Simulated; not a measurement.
# Computing U for Ni in NiI2, part 2 of 2

Wanted: U for Ni in NiI2 without fitting to experiment.

functionals named at each step; plane waves, collinear spin, no spin–orbit coupling.

So far. Step 3 (PBE, one cell): U on Ni is 5.48 eV. All images of the site are shifted together here, so the value is not converged.

The database entry behind the starting cell differs from later determinations by our own check (an axis about 0.9 % short against later determinations), so it need not match the best structure at ambient conditions.

## 5. PBE, shifted q-mesh 2×2×1

Level of this step: PBE with U on Ni d by linear response.

A mesh of wavevectors stands for a supercell in which the shifted site is farther from its images; shifted off q = 0, it leaves out the wavevector at which all images move together.

File input.yaml:

```yaml
crystal:
  lattice:
    - [1.946, 1.123523624, 6.544666667]
    - [-1.946, 1.123523624, 6.544666667]
    - [0.0, -4.494094496, 13.089333334]
  atoms:
    - { symbol: Ni, position: [0.0, 0.0, 0.0], spin: 1.7 }
    - { symbol: Ni, position: [0.0, 0.0, 0.5], spin: -1.7 }
    - { symbol: I, position: [0.25, 0.25, 0.125] }
    - { symbol: I, position: [0.25, 0.25, 0.625] }
    - { symbol: I, position: [0.75, 0.75, 0.375] }
    - { symbol: I, position: [0.75, 0.75, 0.875] }
magnetization:
  spin_polarized: true
kpoints:
  mp_grid: { grid: [8, 8, 4] }
hamiltonian:
  xc: pbe
  hubbard:
    sites: [{ species: Ni, l: d, u_eff: linear-response }]
    lr: { qmesh: [2, 2, 1], qmesh_shift: [0.5, 0.5, 0.5] }
scf:
  occupations: { method: fermi_dirac, width: 0.05 }
output:
  eigenvalues: true
```

The run is started by

```sh
$ dft run input.yaml --threads 2 --pin off --max-ram 5120MiB --backend cpu --events-out ev --progress --plain --runs-dir out
```

Numbers of over 12 decimals in the logs are rounded to 6 here.

The log of the run:

```text
Ni: projections on atomic orbitals take those of the free atom [Ne] 3s2 3p6 3d8 4s2, of charge +0.00 (hamiltonian.pseudopotentials.projection_atoms); the dataset's partial waves leave at most 1.6e-6 of an orbital's norm unspanned inside its sphere
I: projections on atomic orbitals take those of the free atom [Kr] 4d10 5s2 5p5, of charge +0.00 (hamiltonian.pseudopotentials.projection_atoms); the dataset's partial waves leave at most 9.4e-6 of an orbital's norm unspanned inside its sphere
Engine: dft, aarch64-unknown-linux-gnu
Pseudopotentials: kind: paw
Pseudopotential: Ni, paw, valence charge 18, recommended cutoff 420 eV (normal), Ni.paw
Pseudopotential: I, paw, valence charge 17, recommended cutoff 420 eV (normal), I.paw
Functional definition: PBE
  parameter kappa = 0.804
  parameter beta = 0.066725
  exchange = pbe_x(kappa = kappa, mu = beta*pi^2/3)
  correlation = pbe_c(beta = beta)
davidson cushion auto → off  (block headroom 13 ≥ Hubbard manifold empty extent 2; pin scf.eigensolver.cushion to override)
LR-U cycle 1: input U_eff = [0.000, 0.000] eV
Crystal: 6 atoms, lattice volume = 171.709 Å³
Basis set: ecut = 420 eV, 3379 PW (Γ)
Bands: 65, of which v1, the nominal top of the filled ones, is band 52 counted from 1 (51 counted from 0)
Symmetry: 4 space group operations
Space group: C2/m (ITA 12), of the structure as read, at distance tolerance 5.6e-5 Å
Magnetic group: BNS 12.63 (UNI 70), of the structure as read, at distance tolerance 5.6e-5 Å
k-points: 78 of 256
Non-local potential: Ni, projectors of the file, l = 0: 3, l = 1: 2, l = 2: 3, l = 3: 1
Non-local potential: I, projectors of the file, l = 0: 2, l = 1: 2, l = 2: 2, l = 3: 2
[...]
SCF iter  21: F=—  HF=-41731.546381 eV  |F-HF|=—  |Δ(HF+E_count)|=   2.29e-8  Δρ=6.50e-7 (↑6.50e-7 ↓6.50e-7)  dr2=4.18e-9  dr2_m=4.00e-11  M=0.000 μB ∫|m|=3.353 μB  β_m=0.93  ethr=2.57e-10  ⟨swp⟩=3.0  Hψ=9442  notcnv=0  defer=1
SCF iter  22: F=—  HF=-41731.546381 eV  |F-HF|=—  |Δ(HF+E_count)|=   6.02e-9  Δρ=3.19e-7 (↑3.19e-7 ↓3.19e-7)  dr2=4.83e-10  dr2_m=6.43e-11  M=0.000 μB ∫|m|=3.353 μB  β_m=0.97  ethr=4.28e-12 (applied; sched 4.02e-12)  ⟨swp⟩=4.0  Hψ=15521  notcnv=0  defer=1
SCF iter  23: F=—  HF=-41731.546381 eV  |F-HF|=—  |Δ(HF+E_count)|=  3.93e-10  Δρ=2.57e-7 (↑2.57e-7 ↓2.57e-7)  dr2=3.74e-10  dr2_m=2.52e-11  M=0.000 μB ∫|m|=3.353 μB  β_m=0.95  ethr=2.93e-12 (applied; sched 1.00e-12)  ⟨swp⟩=3.1  Hψ=9336  notcnv=0
SCF iter  24: F=—  HF=-41731.546381 eV  |F-HF|=—  |Δ(HF+E_count)|=    0.00e0  Δρ=5.00e-8 (↑5.00e-8 ↓5.00e-8)  dr2=1.18e-11  dr2_m=1.40e-13  M=0.000 μB ∫|m|=3.353 μB  β_m=0.98  ethr=2.54e-12 (applied; sched 1.00e-12)  ⟨swp⟩=2.0  Hψ=9202  notcnv=0
SCF iter  25: F=-41731.546381 eV  HF=-41731.546381 eV  |F-HF|=1.46e-11  |Δ(HF+E_count)|=    0.00e0  Δρ=3.10e-8 (↑3.10e-8 ↓3.10e-8)  dr2=4.13e-12  dr2_m=2.15e-14  M=0.000 μB ∫|m|=3.353 μB  ethr=2.52e-12 (applied; sched 1.00e-12)  ⟨swp⟩=2.0  Hψ=9199  notcnv=0
SCF 1 converged in 25 iterations: F = -41731.546381 eV  dr2 = 4.13e-12
[...]
LR-U reference ψ shed before the perturbed-orbit SCFs — 0.51 GiB of wavefunction and exchange-operator storage released
NSCF: frozen V_eff on 78 k-points
NSCF: frozen V_eff on 288 k-points
DFPT response loops at q = (0.25, 0.25, -0.5) (fractional): preconditioner auto → Kerker (q_TF=auto, 2.510 Å⁻¹) (partly filled bands, converged f_vac=0.060); β = 1.00, the filter's whole step (`scf.mixing.beta` (0.30) is not read by the response loops under this deck's `scf.mixing.preconditioner`; to damp them name `kerker` or `kerker_dos`, under which they read `scf.mixing.beta`, and type it under 1.00, their step now; both keys bind the ground state too); Broyden in place of MSR1
```

Run time: 9.8 min. Hardware: 2 threads of Arm Neoverse V1, shared host; peak memory 4.4 GiB.

The run was stopped unfinished when the time set aside for it ran out, so what it printed is not taken as a result.

## 6. PBE, one cell, self-consistent

The one-shot value comes from a state without U, which may be far from the corrected one. Cycling feeds each U back until it stands.

input.yaml, as its differences from that of step 5:

```diff
@@ -15,3 +15,3 @@
 kpoints:
-  mp_grid: { grid: [8, 8, 4] }
+  mp_grid: { grid: [5, 5, 3] }
 hamiltonian:
@@ -19,4 +19,4 @@
   hubbard:
-    sites: [{ species: Ni, l: d, u_eff: linear-response }]
-    lr: { qmesh: [2, 2, 1], qmesh_shift: [0.5, 0.5, 0.5] }
+    sites: [{ species: Ni, l: d, u_eff: self-consistent }]
+    lr: { max_cycles: 12 }
 scf:
```

The log of the run:

```text
[...]
LR-U cycle 1: input U_eff = [0.000, 0.000] eV
Crystal: 6 atoms, lattice volume = 171.709 Å³
Basis set: ecut = 420 eV, 3379 PW (Γ)
Bands: 65, of which v1, the nominal top of the filled ones, is band 52 counted from 1 (51 counted from 0)
Symmetry: 4 space group operations
[...]
k-points: 24 of 75
[...]
Starting moments: Σ|m| = 3.4 μB on 2 of 6 sites
[...]
SCF iter  26: F=-41731.540659 eV  HF=-41731.540659 eV  |F-HF|=0.00e0  |Δ(HF+E_count)|=    0.00e0  Δρ=9.69e-9 (↑9.69e-9 ↓9.69e-9)  dr2=9.86e-13  dr2_m=4.68e-14  M=0.000 μB ∫|m|=3.353 μB  ethr=2.52e-12 (applied; sched 1.00e-12)  ⟨swp⟩=2.0  Hψ=2827  notcnv=0
SCF 1 converged in 26 iterations: F = -41731.540659 eV  dr2 = 9.86e-13
[...]
SCF 2 converged in 11 iterations: F = -41731.432047 eV  dr2 = 2.06e-12
[...]
SCF 3 converged in 11 iterations: F = -41731.649292 eV  dr2 = 1.77e-12
[...]
LR-U cycle 1: largest |computed − input| of the U and V asked for = 5.4801 eV
LR-U cycle 2: input U_eff = [5.480, 5.480] eV
[...]
SCF 4 converged in 16 iterations: F = -41728.830818 eV  dr2 = 4.35e-12
[...]
SCF 5 converged in 9 iterations: F = -41728.724605 eV  dr2 = 6.08e-12
[...]
SCF 6 converged in 9 iterations: F = -41728.937048 eV  dr2 = 4.12e-12
[...]
LR-U cycle 4: input U_eff = [5.170, 5.170] eV
[...]
SCF 10 converged in 9 iterations: F = -41728.962627 eV  dr2 = 5.74e-12
[...]
SCF 11 converged in 10 iterations: F = -41728.856235 eV  dr2 = 2.77e-12
[...]
SCF 12 converged in 10 iterations: F = -41729.069037 eV  dr2 = 2.76e-12
LR-U cycle 4: largest |computed − input| of the U and V asked for = 0.0018 eV
[...]
SCF 13 converged in 22 iterations: F = -41728.963391 eV  dr2 = 9.78e-9
Symmetry: 2 space group operations
k-points: 38 of 75
[...]
SCF 14 converged in 4 iterations: F = -41728.963391 eV  dr2 = 2.13e-9
SCF converged after 22 iterations
Magnetization: 0.0000 μB (52.0000 up, 52.0000 down)
Absolute magnetization: 3.6429 μB (∫|ρ↑−ρ↓|, with the PAW one-centre terms)
[...]
Per-site moments (μB) at R_I (Å): [(1.488156, 1.146591), (-1.488156, 1.146591), (0.052816, 1.146591), (-0.052816, 1.146591), (-0.052816, 1.146591), (0.052816, 1.146591)]
Free energy (F): -41728.963391 eV
[...]
Internal energy: -41728.963387 eV  (E = F + TS)
E sigma→0 (E₀):  -41728.963389 eV
Entropy (-TS):   -0.000004 eV (-0.001 meV/atom)
Fermi energy:    8.687336 eV
[...]
--- Band table (eV; the first three rows and the last of 48) ---
  k-point 0 ↑: bands = [... 48 lower, 7.8239, 7.8263, 8.0007, 8.0036, 9.6128, 9.6334, 11.6862, 12.0143, ... 9 higher]
  k-point 1 ↑: bands = [... 48 lower, 7.1407, 7.5775, 7.7198, 7.8549, 9.4860, 9.5723, 12.0495, 12.8071, ... 9 higher]
  k-point 2 ↑: bands = [... 48 lower, 6.7026, 7.4116, 7.5825, 7.7160, 9.3292, 9.6047, 12.2893, 12.7487, ... 9 higher]
  k-point 23 ↓: bands = [... 48 lower, 6.7848, 6.9140, 7.2300, 7.6428, 9.3196, 9.6236, 11.9187, 12.4574, ... 9 higher]
Occupation matrices written to <dir>
```

Elapsed: 5.7 min, on 2 threads; peak memory 2.3 GiB.

U by cycle:

| cycle | U put in (eV) | largest change (eV) |
| --- | --- | --- |
| 1 | 0 | 5.5 |
| 2 | 5.48 | 0.34 |
| 3 | 5.14 | 0.026 |
| 4 | 5.17 | 0.0018 |

Site by site:

| site | electrons | χ₀ (1/eV) | χ (1/eV) | U (eV) |
| --- | --- | --- | --- | --- |
| Ni1 | 8.512 | -0.2640 | -0.1117 | 5.17 |
| Ni2 | 8.512 | -0.2640 | -0.1117 | 5.17 |

For Ni1 the on-site elements alone give 1/χ₀ − 1/χ = 5.17 eV, the inverses of the full matrices 5.17 eV, and the program reports 5.17 eV. The state, moments and gap printed next belong to the closing SCF at this U.

Numbers from this step:

* magnetization: 0 μB
* final state: antiferromagnetic
* largest moment: 1.488 μB

U on Ni is 5.17 eV here against 5.48 eV (-6 %) in the run that differs in self-consistency alone (PBE, one cell), at 1.9 times its CPU time. Both come from one cell, whose images are shifted too.

## 7. All values together

7 further runs (PBE, q-mesh 2×2×1, with V, PBE, q-mesh 2×2×1, with ligand U, PBE, q-mesh 2×2×1, atomic projectors and PBE, q-mesh 2×2×1, all-electron-atomic projectors, all-electron-atomic projectors, double counting around the mean field) did not converge, ran out of time or were refused, and are not shown.

| run | k-mesh | state of the response | U(Ni) (eV) | largest moment at that U (μB) | CPU time |
| --- | --- | --- | --- | --- | --- |
| PBE, one cell | 5×5×3 | chosen order | 5.48 | 1.50 | 6.2 min |
| PBE, one cell, self-consistent | 5×5×3 | chosen order | 5.17 | 1.49 | 11 min |

## 8. What came out

```
U(Ni), self-consistent (one cell) : 5.17 eV
range of U(Ni) over these recipes : 5.17 to 5.48 eV
```

In words: Linear response puts U for Ni in NiI2 at 5.5 eV (PBE, one cell), and the recipes tried spread from 5.2 to 5.5 eV. On one cell a shifted site acts on its own images, and only a mesh of wavevectors or a supercell can show how far that value is converged. Iterating U to self-consistency took 4 cycles and ends at 5.17 eV, against 5.48 eV in one shot on the same sampling. The magnetic states on which the responses were measured: chosen order; 2 starts finished among the 2 run to choose the order.

1 further run of the session is left out of this account and of its counts and ranges: runs hit by known faults of a program or its files, repeats, responses too ill-conditioned to give a U, cells squeezed past sense, harmless faults, or fits whose shells could not be counted again from the structure.

[Logs and program files are shortened in this print: banners, set-up blocks, solver, clock and traceback lines can be left out without a mark of their own.]

[Logs are printed without paths, hosts, clocks, repeated set-up lines and the standing remarks that a program may print on its own settings, such as how far it seeks lower states.]

[Hosts, paths, dates, database ids (printed as entryN), source tags and the programs' standing remarks are cut or masked in the printed files.]

[Where a cell is said to come from a database of computed structures, the database is the Materials Project.]
